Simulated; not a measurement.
# V_Ca (+1) in a 64-atom cell of CaO (Fm-3m)

Wanted: the geometry of V_Ca at charge +1 in CaO (Fm-3m), and the states that it brings. We take a cell of 64 host atoms with 1 Ca taken out.

Program: an electronic-structure code. Level of theory: plane-wave PAW DFT, r2SCAN; relaxation and single points of a defect supercell at fixed charge in a uniform background. Results are calculated unless marked as measured.

## 1. Starting point

The cell holds 63 atoms: 31 Ca and 32 O. Cell: a = 9.591 Å, b = 9.591 Å, c = 9.591 Å, α = 90.0°, β = 90.0°, γ = 90.0°. It derives from CaO (space group Fm-3m). Nearest the centre at fractional (0.500, 0.500, 0.500): O61 at 2.40 Å, O62 at 2.40 Å, O31 at 2.40 Å, O46 at 2.40 Å, O53 at 2.40 Å, O60 at 2.40 Å, Ca59 at 3.39 Å, Ca28 at 3.39 Å. The cell carries charge +1.

Screening for the image-charge correction: ε∞ = 3.85, ε0 = 16.67, computed on the host (DFPT, PBEsol, on the r2SCAN cell), and a cell off the functional's own equilibrium shifts the ionic part.

The cell's shortest repeat is 9.6 Å.

The run is spin-polarised, with the moment locked to 1 μB.

## 2. Geometry, r2SCAN

Random displacements of about 0.05 Å break the site symmetry at the start, so that the relaxation can reach a distorted minimum if there is one. Forces are taken at one point at (¼, ¼, ¼). The cell holds 1 electron fewer than the neutral one, with a uniform background that keeps it neutral on the whole. The electron count is odd, so at least one spin is unpaired; this run locks the moment at 1 μB.

qp1_M1.relax/input.yaml reads:

```yaml
crystal:
  lattice:
    - [9.59076955, 0.0, 0.0]
    - [0.0, 9.59076955, 0.0]
    - [0.0, 0.0, 9.59076955]
  atoms:
    - { symbol: Ca, position: [0.0, 0.0, 0.0] }
    - { symbol: Ca, position: [0.0, 0.25, 0.25] }
    - { symbol: Ca, position: [0.25, 0.0, 0.25] }
    - { symbol: Ca, position: [0.25, 0.25, 0.0] }
    - { symbol: O, position: [0.0, 0.0, 0.25] }
    - { symbol: O, position: [0.0, 0.25, 0.0] }
    - { symbol: O, position: [0.25, 0.0, 0.0] }
    - { symbol: O, position: [0.25, 0.25, 0.25] }
    - { symbol: Ca, position: [0.0, 0.0, 0.5] }
    - { symbol: Ca, position: [0.0, 0.25, 0.75] }
    - { symbol: Ca, position: [0.25, 0.0, 0.75] }
    - { symbol: Ca, position: [0.25, 0.25, 0.5] }
    - { symbol: O, position: [0.0, 0.0, 0.75] }
    - { symbol: O, position: [0.0, 0.25, 0.5] }
    - { symbol: O, position: [0.25, 0.0, 0.5] }
    - { symbol: O, position: [0.25, 0.25, 0.75] }
    - { symbol: Ca, position: [0.0, 0.5, 0.0] }
    - { symbol: Ca, position: [0.0, 0.75, 0.25] }
    - { symbol: Ca, position: [0.25, 0.5, 0.25] }
    - { symbol: Ca, position: [0.25, 0.75, 0.0] }
    - { symbol: O, position: [0.0, 0.5, 0.25] }
    - { symbol: O, position: [0.0, 0.75, 0.0] }
    - { symbol: O, position: [0.25, 0.5, 0.0] }
    - { symbol: O, position: [0.25, 0.75, 0.25] }
    - { symbol: Ca, position: [0.0, 0.5, 0.5] }
    - { symbol: Ca, position: [0.0, 0.75, 0.75] }
    - { symbol: Ca, position: [0.25, 0.5, 0.75] }
    - { symbol: Ca, position: [0.25, 0.75, 0.5] }
    - { symbol: O, position: [0.0, 0.5, 0.75] }
    - { symbol: O, position: [0.0, 0.75, 0.5] }
    - { symbol: O, position: [0.25, 0.5, 0.5] }
    - { symbol: O, position: [0.25, 0.75, 0.75] }
    - { symbol: Ca, position: [0.5, 0.0, 0.0] }
    - { symbol: Ca, position: [0.5, 0.25, 0.25] }
    - { symbol: Ca, position: [0.75, 0.0, 0.25] }
    - { symbol: Ca, position: [0.75, 0.25, 0.0] }
    - { symbol: O, position: [0.5, 0.0, 0.25] }
    - { symbol: O, position: [0.5, 0.25, 0.0] }
    - { symbol: O, position: [0.75, 0.0, 0.0] }
    - { symbol: O, position: [0.75, 0.25, 0.25] }
    - { symbol: Ca, position: [0.5, 0.0, 0.5] }
    - { symbol: Ca, position: [0.5, 0.25, 0.75] }
    - { symbol: Ca, position: [0.75, 0.0, 0.75] }
    - { symbol: Ca, position: [0.75, 0.25, 0.5] }
    - { symbol: O, position: [0.5, 0.0, 0.75] }
    - { symbol: O, position: [0.5, 0.25, 0.5] }
    - { symbol: O, position: [0.75, 0.0, 0.5] }
    - { symbol: O, position: [0.75, 0.25, 0.75] }
    - { symbol: Ca, position: [0.5, 0.5, 0.0] }
    - { symbol: Ca, position: [0.5, 0.75, 0.25] }
    - { symbol: Ca, position: [0.75, 0.5, 0.25] }
    - { symbol: Ca, position: [0.75, 0.75, 0.0] }
    - { symbol: O, position: [0.5, 0.5, 0.25] }
    - { symbol: O, position: [0.5, 0.75, 0.0] }
    - { symbol: O, position: [0.75, 0.5, 0.0] }
    - { symbol: O, position: [0.75, 0.75, 0.25] }
    - { symbol: Ca, position: [0.5, 0.75, 0.75] }
    - { symbol: Ca, position: [0.75, 0.5, 0.75] }
    - { symbol: Ca, position: [0.75, 0.75, 0.5] }
    - { symbol: O, position: [0.5, 0.5, 0.75] }
    - { symbol: O, position: [0.5, 0.75, 0.5] }
    - { symbol: O, position: [0.75, 0.5, 0.5] }
    - { symbol: O, position: [0.75, 0.75, 0.75] }
  host:
    repeats: [2, 2, 2]
    atoms:
      - { symbol: Ca, position: [0.0, 0.0, 0.0] }
      - { symbol: Ca, position: [0.0, 0.5, 0.5] }
      # ... 6 more atoms of the perfect host
total_charge: 1
basis:
  ecutwfc: 500
  xc_grid: 2
hamiltonian:
  xc: r2scan
  pseudopotentials: { kind: paw, paw: { folder: soft_1 } }
kpoints:
  mp_grid: { grid: [1, 1, 1], shift: [0.25, 0.25, 0.25] }
magnetization:
  spin_polarized: true
  initial_magnetization: 1
  spin_locking: { lock_magnetization: hard }
scf:
  occupations: { method: fixed }
  max_iter: 100
output:
  forces: true
  charged_corrections:
    epsilon: 3.85
    static_epsilon: 16.67
    defect_position: [0.5, 0.5, 0.5]
relax:
  f_tol: 0.02
  max_steps: 80
  random_displacement: { amplitude: 0.05, seed: 8289 }
checkpoint:
  write: "../qp1_M1.relax.run"
  compress: false
  write_wavefunctions: true
  write_every: 100000
```

On the command line:

```
> dft run input.yaml --threads 4 --pin off --max-ram 15073MiB --backend cpu --events-out ev --progress --plain --runs-dir out
```

Numbers of over 12 decimals in the logs are rounded to 6 here.

Log:

```text
[... repeated set-up lines and file paths are left out, and long positions are rounded to six places ...]
Warning: This run holds its total moment fixed (magnetization.spin_locking.lock_magnetization: hard) and mixes its density by anderson or broyden (scf.mixing.algorithm, typed or taken by auto). [...]
Engine: dft, aarch64-unknown-linux-gnu
Pseudopotentials: kind: paw
Pseudopotential: Ca, paw, valence charge 10, recommended cutoff 500 eV (meta_gga), soft_1/Ca.paw
Pseudopotential: O, paw, valence charge 6, recommended cutoff 500 eV (meta_gga), soft_1/O.paw
Functional definition: r2SCAN
  parameter k0 = 0.174
  parameter k1 = 0.065
  parameter a1 = 4.9479
  exchange = r2scan_x(k0 = k0, k1 = k1, a1 = a1)
  correlation = r2scan_c
Crystal: 63 atoms, lattice volume = 882.186 Å³
Basis set: ecut = 500 eV, 22335 PW (Γ), exchange–correlation on 144×144×144 points (8 copies of the dense FFT grid, shifted against one another)
Bands: 314, of which v1, the nominal top of the filled ones, is band 251 counted from 1 (250 counted from 0)
Symmetry: 1 space group operations
k-points: 1
Non-local potential: Ca, projectors of the file, l = 0: 3, l = 1: 2, l = 2: 2
Non-local potential: O, projectors of the file, l = 0: 2, l = 1: 2, l = 2: 1
PAW form: soft (Blöchl's): semilocal exchange-correlation on the pseudo side does not see the compensation charge
PAW frozen core: Ca, regenerated for the run's functional (the file was generated under x = pbe(κ = 0.804, μ = 0.219515), c = pbe(β = 0.066725))
PAW frozen core: O, regenerated for the run's functional (the file was generated under x = pbe(κ = 0.804, μ = 0.219515), c = pbe(β = 0.066725))
PAW one-centre angular grid: Ca, 302 points (default); XC on 160 Gauss nodes
PAW one-centre angular grid: O, 302 points (default); XC on 160 Gauss nodes
Initial density: superposition of atomic densities (chi_scale 0.1, normalization cell, long waves kept (reshape's long-wave potential 0.36 eV rms))
Starting moments: Σ|m| = 1 μB on 63 of 63 sites
Initial wavefunctions: pseudopotential atomic-orbital guess
Functional: x = r2scan, c = r2scan; τ floored in thin density (d = 2e-4 eV/Å³)
SCF iter   1: F=—  HF=-74797.650950 eV  |F-HF|=—  |Δ(HF+E_count)|=         —  Δρ=5.02e-2 (↑4.66e-2 ↓5.02e-2)  dr2=9.12e1  dr2_τ=5.18e-1  dr2_m=1.84e-1  M=1.000 μB ∫|m|=1.086 μB  β_m=1.20  ethr=3.10e-3  ⟨swp⟩=6.0  Hψ=1928  notcnv=0  defer=118
preconditioner: auto → Resta (q_TF=auto, 2.483 Å⁻¹)  ε∞=3.1  [insulator: Δε(μ)=0.144 eV  Ē_g=17.945 eV  n_scr=250 (ndim 8)  ℏωp=26.2 eV  f_vac=0.001  ε∞_Penn≈3.1]
spin=Collinear: Resta preconditioning applied to the charge; magnetization (m = ρ↑ − ρ↓) channel mixes plain (no charge-response kernel on spin).
SCF iter   2: F=—  HF=-74785.912066 eV  |F-HF|=—  |Δ(HF+E_count)|=    1.17e1  Δρ=2.35e-2 (↑2.35e-2 ↓2.27e-2)  dr2=2.33e1  dr2_τ=4.13e-1  dr2_m=8.34e-2  M=1.000 μB ∫|m|=1.192 μB  β_m=1.20  ethr=3.10e-3  ⟨swp⟩=4.0  Hψ=1477  notcnv=0  defer=118  κ⁻¹=1.0e0(r=1)
SCF iter   3: F=—  HF=-74785.239357 eV  |F-HF|=—  |Δ(HF+E_count)|=   6.73e-1  Δρ=2.15e-2 (↑2.03e-2 ↓2.15e-2)  dr2=1.99e1  dr2_τ=3.15e-1  dr2_m=4.47e-2  M=1.000 μB ∫|m|=1.226 μB  β_m=1.20  ethr=3.10e-3  ⟨swp⟩=3.0  Hψ=910  notcnv=0  defer=118  κ⁻¹=4.4e-1(r=2)
SCF iter   4: F=—  HF=-74784.588484 eV  |F-HF|=—  |Δ(HF+E_count)|=   6.51e-1  Δρ=1.55e-2 (↑1.35e-2 ↓1.55e-2)  dr2=8.77e0  dr2_τ=8.75e-2  dr2_m=1.14e-1  M=1.000 μB ∫|m|=2.016 μB  β_m=1.20  ethr=3.10e-3  ⟨swp⟩=2.0  Hψ=646  notcnv=0  defer=121  κ⁻¹=6.8e-2(r=3)
SCF iter   5: F=—  HF=-74784.734971 eV  |F-HF|=—  |Δ(HF+E_count)|=   1.46e-1  Δρ=1.16e-2 (↑1.08e-2 ↓1.16e-2)  dr2=5.55e0  dr2_τ=7.66e-2  dr2_m=3.68e-2  M=1.000 μB ∫|m|=1.334 μB  β_m=1.20  ethr=1.75e-3  ⟨swp⟩=2.0  Hψ=676  notcnv=0  defer=121  κ⁻¹=1.8e-2(r=4)
SCF iter   6: F=—  HF=-74785.263008 eV  |F-HF|=—  |Δ(HF+E_count)|=   5.28e-1  Δρ=9.42e-3 (↑5.91e-3 ↓9.42e-3)  dr2=2.07e0  dr2_τ=3.66e-2  dr2_m=1.05e-1  M=1.000 μB ∫|m|=1.674 μB  β_m=1.20  ethr=1.11e-3  ⟨swp⟩=3.5  Hψ=906  notcnv=0  defer=121  κ⁻¹=1.3e-2(r=5)
SCF iter   7: F=—  HF=-74785.361428 eV  |F-HF|=—  |Δ(HF+E_count)|=   9.84e-2  Δρ=7.72e-3 (↑4.67e-3 ↓7.72e-3)  dr2=9.90e-1  dr2_τ=2.06e-2  dr2_m=1.21e-1  M=1.000 μB ∫|m|=2.248 μB  β_m=1.20  ethr=4.13e-4  ⟨swp⟩=2.0  Hψ=728  notcnv=0  defer=122  κ⁻¹=5.4e-3(r=6)
SCF iter   8: F=—  HF=-74785.414961 eV  |F-HF|=—  |Δ(HF+E_count)|=   5.35e-2  Δρ=6.20e-3 (↑4.44e-3 ↓6.20e-3)  dr2=6.53e-1  dr2_τ=1.24e-2  dr2_m=9.79e-2  M=1.000 μB ∫|m|=2.648 μB  β_m=1.20  ethr=1.98e-4  ⟨swp⟩=2.0  Hψ=768  notcnv=0  defer=119  κ⁻¹=6.7e-4(r=7)
SCF iter   9: F=—  HF=-74785.448925 eV  |F-HF|=—  |Δ(HF+E_count)|=   3.40e-2  Δρ=4.92e-3 (↑3.12e-3 ↓4.92e-3)  dr2=4.37e-1  dr2_τ=7.52e-3  dr2_m=4.09e-2  M=1.000 μB ∫|m|=2.834 μB  β_m=1.20  ethr=1.30e-4  ⟨swp⟩=2.0  Hψ=902  notcnv=0  defer=122  κ⁻¹=4.8e-4(r=8)
SCF iter  10: F=—  HF=-74785.513869 eV  |F-HF|=—  |Δ(HF+E_count)|=   6.49e-2  Δρ=3.74e-3 (↑2.34e-3 ↓3.74e-3)  dr2=3.17e-1  dr2_τ=4.08e-3  dr2_m=1.37e-2  M=1.000 μB ∫|m|=2.951 μB  β_m=1.20  ethr=8.72e-5  ⟨swp⟩=3.0  Hψ=756  notcnv=0  defer=123  κ⁻¹=4.3e-4(r=8)
SCF iter  11: F=—  HF=-74785.549680 eV  |F-HF|=—  |Δ(HF+E_count)|=   3.58e-2  Δρ=2.75e-3 (↑1.90e-3 ↓2.75e-3)  dr2=1.94e-1  dr2_τ=2.07e-3  dr2_m=8.14e-3  M=1.000 μB ∫|m|=3.033 μB  β_m=1.20  ethr=6.33e-5  ⟨swp⟩=3.0  Hψ=824  notcnv=0  defer=123  κ⁻¹=1.2e-3(r=8)
SCF iter  12: F=—  HF=-74785.567039 eV  |F-HF|=—  |Δ(HF+E_count)|=   1.74e-2  Δρ=1.65e-3 (↑1.64e-3 ↓1.65e-3)  dr2=9.18e-2  dr2_τ=9.86e-4  dr2_m=4.08e-3  M=1.000 μB ∫|m|=3.055 μB  β_m=1.20  ethr=3.87e-5  ⟨swp⟩=2.0  Hψ=695  notcnv=0  defer=123  κ⁻¹=2.1e-3(r=8)
SCF iter  13: F=—  HF=-74785.581455 eV  |F-HF|=—  |Δ(HF+E_count)|=   1.44e-2  Δρ=1.62e-3 (↑1.05e-3 ↓1.62e-3)  dr2=4.96e-2  dr2_τ=7.62e-4  dr2_m=5.32e-3  M=1.000 μB ∫|m|=3.068 μB  β_m=1.20  ethr=1.83e-5  ⟨swp⟩=2.0  Hψ=750  notcnv=0  defer=123  κ⁻¹=1.0e-3(r=8)
SCF iter  14: F=—  HF=-74785.589052 eV  |F-HF|=—  |Δ(HF+E_count)|=   7.60e-3  Δρ=1.87e-3 (↑7.22e-4 ↓1.87e-3)  dr2=5.88e-2  dr2_τ=8.35e-4  dr2_m=6.04e-3  M=1.000 μB ∫|m|=3.088 μB  β_m=1.20  ethr=9.90e-6  ⟨swp⟩=2.5  Hψ=751  notcnv=0  defer=123  κ⁻¹=3.0e-3(r=8)
SCF iter  15: F=—  HF=-74785.587014 eV  |F-HF|=—  |Δ(HF+E_count)|=   2.04e-3  Δρ=7.41e-4 (↑6.46e-4 ↓7.41e-4)  dr2=1.15e-2  dr2_τ=1.92e-4  dr2_m=9.93e-4  M=1.000 μB ∫|m|=3.098 μB  β_m=1.20  ethr=9.90e-6  ⟨swp⟩=2.0  Hψ=739  notcnv=0  defer=123  κ⁻¹=8.5e-3(r=8)
SCF iter  16: F=—  HF=-74785.589650 eV  |F-HF|=—  |Δ(HF+E_count)|=   2.64e-3  Δρ=5.83e-4 (↑4.19e-4 ↓5.83e-4)  dr2=6.43e-3  dr2_τ=1.03e-4  dr2_m=4.60e-4  M=1.000 μB ∫|m|=3.097 μB  β_m=1.20  ethr=2.30e-6  ⟨swp⟩=2.0  Hψ=749  notcnv=0  defer=123  κ⁻¹=9.9e-3(r=8)
[...]
SCF iter   2: F=—  HF=-74787.084329 eV  |F-HF|=—  |Δ(HF+E_count)|=   4.92e-6  Δρ=1.02e-5 (↑1.02e-5 ↓7.78e-6)  dr2=1.99e-6  dr2_τ=4.71e-8  dr2_m=8.56e-8  M=1.000 μB ∫|m|=3.079 μB  β_m=1.20  ethr=2.09e-9  ⟨swp⟩=2.0  Hψ=1117  notcnv=0  defer=112  κ⁻¹=1.0e0(r=1)
SCF iter   3: F=—  HF=-74787.084329 eV  |F-HF|=—  |Δ(HF+E_count)|=   2.08e-8  Δρ=7.16e-6 (↑7.16e-6 ↓7.06e-6)  dr2=9.53e-7  dr2_τ=1.41e-8  dr2_m=3.73e-8  M=1.000 μB ∫|m|=3.079 μB  β_m=1.20  ethr=3.98e-10  ⟨swp⟩=2.5  Hψ=955  notcnv=0  defer=112  κ⁻¹=4.9e-2(r=2)
SCF iter   4: F=—  HF=-74787.084329 eV  |F-HF|=—  |Δ(HF+E_count)|=   1.77e-8  Δρ=5.70e-6 (↑5.70e-6 ↓4.33e-6)  dr2=4.35e-7  dr2_τ=6.61e-9  dr2_m=1.88e-8  M=1.000 μB ∫|m|=3.079 μB  β_m=1.20  ethr=1.90e-10  ⟨swp⟩=2.0  Hψ=708  notcnv=0  defer=112  κ⁻¹=3.4e-2(r=3)
SCF iter   5: F=—  HF=-74787.084329 eV  |F-HF|=—  |Δ(HF+E_count)|=   4.79e-8  Δρ=3.97e-6 (↑3.97e-6 ↓3.87e-6)  dr2=2.83e-7  dr2_τ=3.78e-9  dr2_m=1.83e-8  M=1.000 μB ∫|m|=3.079 μB  β_m=1.20  ethr=8.68e-11  ⟨swp⟩=2.0  Hψ=731  notcnv=0  defer=112  κ⁻¹=4.2e-3(r=4)
SCF iter   6: F=—  HF=-74787.084329 eV  |F-HF|=—  |Δ(HF+E_count)|=   3.35e-8  Δρ=2.49e-6 (↑2.49e-6 ↓1.99e-6)  dr2=7.83e-8  dr2_τ=8.05e-10  dr2_m=3.35e-9  M=1.000 μB ∫|m|=3.079 μB  β_m=1.20  ethr=2.00e-11  ⟨swp⟩=1.5  Hψ=1408  notcnv=0  κ⁻¹=1.8e-3(r=5)
SCF iter   7: F=-74787.084329 eV  HF=-74787.084329 eV  |F-HF|=1.57e-9  |Δ(HF+E_count)|=   2.32e-8  Δρ=1.72e-6 (↑1.72e-6 ↓1.28e-6)  dr2=4.12e-8  dr2_τ=2.70e-10  dr2_m=1.23e-9  M=1.000 μB ∫|m|=3.079 μB  ethr=1.56e-11  ⟨swp⟩=3.0  Hψ=1326  notcnv=0
SCF 7 converged in 7 iterations: F = -74787.084329 eV  dr2 = 4.12e-8
relax step   7: F+E_penalty+E_count = -74787.08432876 eV  Δ(F+E_penalty+E_count) = -1.875e-6 eV  max|allowed force component| = 8.492e-4 eV/Å  Δτ_max = 0.0002 Å  (7 SCF iters, accepted)
NSCF: frozen V_eff on 1 k-points
the band table was solved once a step of the walk had ended and its energy, with any forces and stress, was formed, with the checks that follow a solve (2787 applications of the Hamiltonian). They found nothing against the state; [...]
iter 1 solved again at ethr=8.30e-12 eV; its pass at ethr=3.10e-3 eV (dr2=4.16e-8 eV) is discarded
SCF iter   1: F=—  HF=-74787.084329 eV  |F-HF|=—  |Δ(HF+E_count)|=         —  Δρ=1.72e-6 (↑1.72e-6 ↓1.28e-6)  dr2=4.11e-8  dr2_τ=2.70e-10  dr2_m=1.23e-9  M=1.000 μB ∫|m|=3.079 μB  β_m=1.20  ethr=8.30e-12  ⟨swp⟩=1.0  Hψ=1750  notcnv=0
SCF iter   2: F=-74787.084329 eV  HF=-74787.084329 eV  |F-HF|=5.18e-9  |Δ(HF+E_count)|=   3.74e-9  Δρ=1.53e-6 (↑1.53e-6 ↓1.03e-6)  dr2=2.76e-8  dr2_τ=1.70e-10  dr2_m=9.16e-10  M=1.000 μB ∫|m|=3.079 μB  ethr=8.21e-12  ⟨swp⟩=2.0  Hψ=1083  notcnv=0
SCF 8 converged in 2 iterations: F = -74787.084329 eV  dr2 = 2.76e-8
NSCF: frozen V_eff on 1 k-points
the band table was solved once a step of the walk had ended and its energy, with any forces and stress, was formed, with the checks that follow a solve (1921 applications of the Hamiltonian). They found nothing against the state; [...]
SCF converged after 2 iterations
Stability not checked: this state was not tested for a lower state beside it, because the mixer in use, unlike msr1, does not test its closes by its own steps (another_mixer; see scf.mixing.algorithm and scf.lower_state_search)
Magnetization: 1.0000 μB (251.0000 up, 250.0000 down)
Absolute magnetization: 3.1060 μB (∫|ρ↑−ρ↓|, with the PAW one-centre terms)
Spin contamination: 0.9670 ħ² per cell (⟨S²⟩ above its minimum at these occupations)
Per-site moments (μB) at R_I (Å): [(0.00133457, 0.987026), (0.000697325, 0.985262), (0.00099153, 0.987168), [... 60 left out ...]
Free energy (F): -74787.084329 eV
Harris-Foulkes:  -74787.084329 eV  (|F-HF|=5.18e-9)
Internal energy: -74787.084329 eV  (E = F + TS)
E sigma→0 (E₀):  -74787.084329 eV
Fermi energy:    6.827862 (↑ 6.827862, ↓ 6.801946) eV
--- Per-component energies (eV) ---
  E_band       = -3684.895596
  E_kinetic    = 13373.251887
  E_local      = -28995.910377  (includes V_loc(G=0)·N_el)
  E_nonlocal   = 4432.220507
  E_hartree    = 9732.038848
  E_xc         = -6261.295243
  E_vxc        = -8918.448984  (∫ρ·V_xc dr)
  E_paw        = -32270.476656  (= ΣΔE_a)
  E_vpaw       = -3589.775776  (= ΣTr[D̂ρ^β])
  E_aug_tail   = 0.008521  (compensation charges beyond the density's cutoff)
  E_vtau       = 549.680906  (kinetic-family band-sum trace: ∫τ·v_τ [+ j·A + Jᵃ·Aᵃ] dr)
  E_ewald      = -34789.059067
  E_core_change = -7.862748  (= ΣΔE_core)
  E_smearing   = -0.000000  (= −TS)
  E_closure    = 0.000000  (closes the sum)
  E_deformation_potential = 18.827428  (in the stress; not in F)
  Σ components = -74787.084329   (vs F -74787.084329, Δ=0.00e0)
--- Forces (eV/Å), atoms counted from 1 ---
  atom   1  Ca     0.00088522    -0.00063518    -0.00049468
  atom   2  Ca     0.00087350    -0.00020024     0.00044437
  [... 9 atoms left out ...]
  atom  12  Ca     0.00077346    -0.00102104     0.00023099
  [... 6 atoms left out ...]
  atom  19  Ca     0.00088446    -0.00040400    -0.00057099
  [... 11 atoms left out ...]
  atom  31  O      0.00170642    -0.00032744    -0.00012524
  [... 10 atoms left out ...]
  atom  42  Ca     0.00069274    -0.00008276    -0.00033898
  [... 1 atom left out ...]
  atom  44  Ca     0.00201440    -0.00025218    -0.00063683
  [... 1 atom left out ...]
  atom  46  O      0.00165890    -0.00023456    -0.00036160
  [... 6 atoms left out ...]
  atom  53  O      0.00160519    -0.00063321    -0.00005136
  [... 6 atoms left out ...]
  atom  60  O      0.00156085    -0.00034207     0.00017769
  atom  61  O      0.00136337    -0.00013060    -0.00002608
  atom  62  O      0.00186872    -0.00078490    -0.00024888
  [... 1 atom left out ...]
  max |Σ_I F_I| component: 9.19e-2 eV/Å
--- Charged-cell corrections in eV (Makov–Payne, q = +1.000 e, ε = 16.670) ---
  F (periodic)     = -74787.084329  (uncorrected; the corrections below are reported, never added to it)
  E_corr1          = +0.127773  (monopole, q²α_M/2εL)
  F Makov-Payne    = -74786.956556  (F + E_corr1; no measured alignment; for a localised charge, not one spread in a band: unchecked)
  no potential alignment in this run, which stands beside a crystal: run the host's input off dft write-host-input, and read the two finished runs by dft place-levels (neither reads a slab, a wire or a sheet, whose cell leaves a vacuum)
--- Band table (eV) ---
  k-point 0 ↑: bands = ["-31.9293", "-31.9080", "-31.9057", "-31.8967", [... 306 left out ...] "15.3240", "15.3404", "15.3408", "15.3652"]
  k-point 0 ↓: bands = ["-31.9318", "-31.9109", "-31.9086", "-31.8994", [... 306 left out ...] "15.3235", "15.3346", "15.3360", "15.3558"]
--- Relaxed structure (7 steps of the walk, 7 accepted, 0 SCFs on fresh bases) ---
  F+E_penalty+E_count = -74787.08432876 eV   max|allowed force component| = 8.492e-4 eV/Å
  atoms:
    - { symbol: Ca, position: [-0.000266, 0.000104, 4.118649876794848e-5] }
    - { symbol: Ca, position: [-0.000410, 0.250916, 0.250526] }
    [... 9 atoms left out ...]
    - { symbol: Ca, position: [0.252167, 0.252666, 0.499966] }
    [... 6 atoms left out ...]
    - { symbol: Ca, position: [0.252014, 0.499853, 0.252383] }
    [... 11 atoms left out ...]
    - { symbol: O, position: [0.232984, 0.499410, 0.499675] }
    [... 10 atoms left out ...]
    - { symbol: Ca, position: [0.499559, 0.253048, 0.747217] }
    [... 1 atom left out ...]
    - { symbol: Ca, position: [0.746740, 0.253097, 0.499915] }
    [... 1 atom left out ...]
    - { symbol: O, position: [0.498961, 0.233590, 0.499386] }
    [... 6 atoms left out ...]
    - { symbol: O, position: [0.499291, 0.499440, 0.233420] }
    [... 6 atoms left out ...]
    - { symbol: O, position: [0.500039, 0.500812, 0.766674] }
    - { symbol: O, position: [0.500350, 0.766672, 0.500708] }
    - { symbol: O, position: [0.766226, 0.500846, 0.500421] }
    [... 1 atom left out ...]
```

Elapsed: 7.9 min, on 4 threads of Arm Neoverse V2, shared host; peak memory 4.1 GiB; 31 min of CPU time.

Step by step:

```tsv
step	energy less that of the first step (eV)	largest force component (eV/Å)
1	0.0000	1.4529
2	-1.2576	0.3936
3	-1.4857	0.0389
4	-1.4863	0.0351
5	-1.4865	0.0227
6	-1.4868	0.0015
7	-1.4868	0.0008
```

The atoms that moved most (Å, from the sites as typed, ahead of the random displacement, the mean shift of all atoms taken out):

```tsv
atom	dx	dy	dz	length
O31	-0.160	-0.007	-0.004	0.160
O60	0.003	0.007	0.159	0.160
O53	-0.004	-0.006	-0.159	0.160
O61	0.006	0.159	0.006	0.159
O62	0.159	0.007	0.004	0.159
O46	-0.007	-0.158	-0.006	0.159
Ca44	-0.028	0.029	-0.001	0.040
Ca28	0.027	-0.028	0.001	0.039
```

The largest force component ends at 0.0008 eV/Å, within the tolerance of 0.02 eV/Å. The energy fell by 1.49 eV, counted from the randomly displaced start.

The atoms nearest to the centre after the run:

```tsv
atom	distance (Å)
O62	2.553
O46	2.555
O53	2.557
O61	2.558
O60	2.558
O31	2.561
Ca44	3.348
Ca42	3.351
Ca50	3.352
Ca28	3.354
Ca59	3.355
Ca34	3.356
Ca51	3.357
Ca58	3.357
Ca12	3.358
Ca57	3.358
```

(Part 1 of 2 ends here.)

[Logs are printed without paths, hosts, clocks, repeated set-up lines and the standing remarks that a program may print on its own settings, such as how far it seeks lower states.]

[Hosts, paths, dates, database ids (printed as entryN), source tags and the programs' standing remarks are cut or masked in the printed files.]

[A defect's name tells the site on which it was built; relaxed atoms can leave that site.]

[For some hosts the program warned that the k-mesh of the response run may be too coarse for force constants and the static dielectric constant; such warnings are not shown here.]
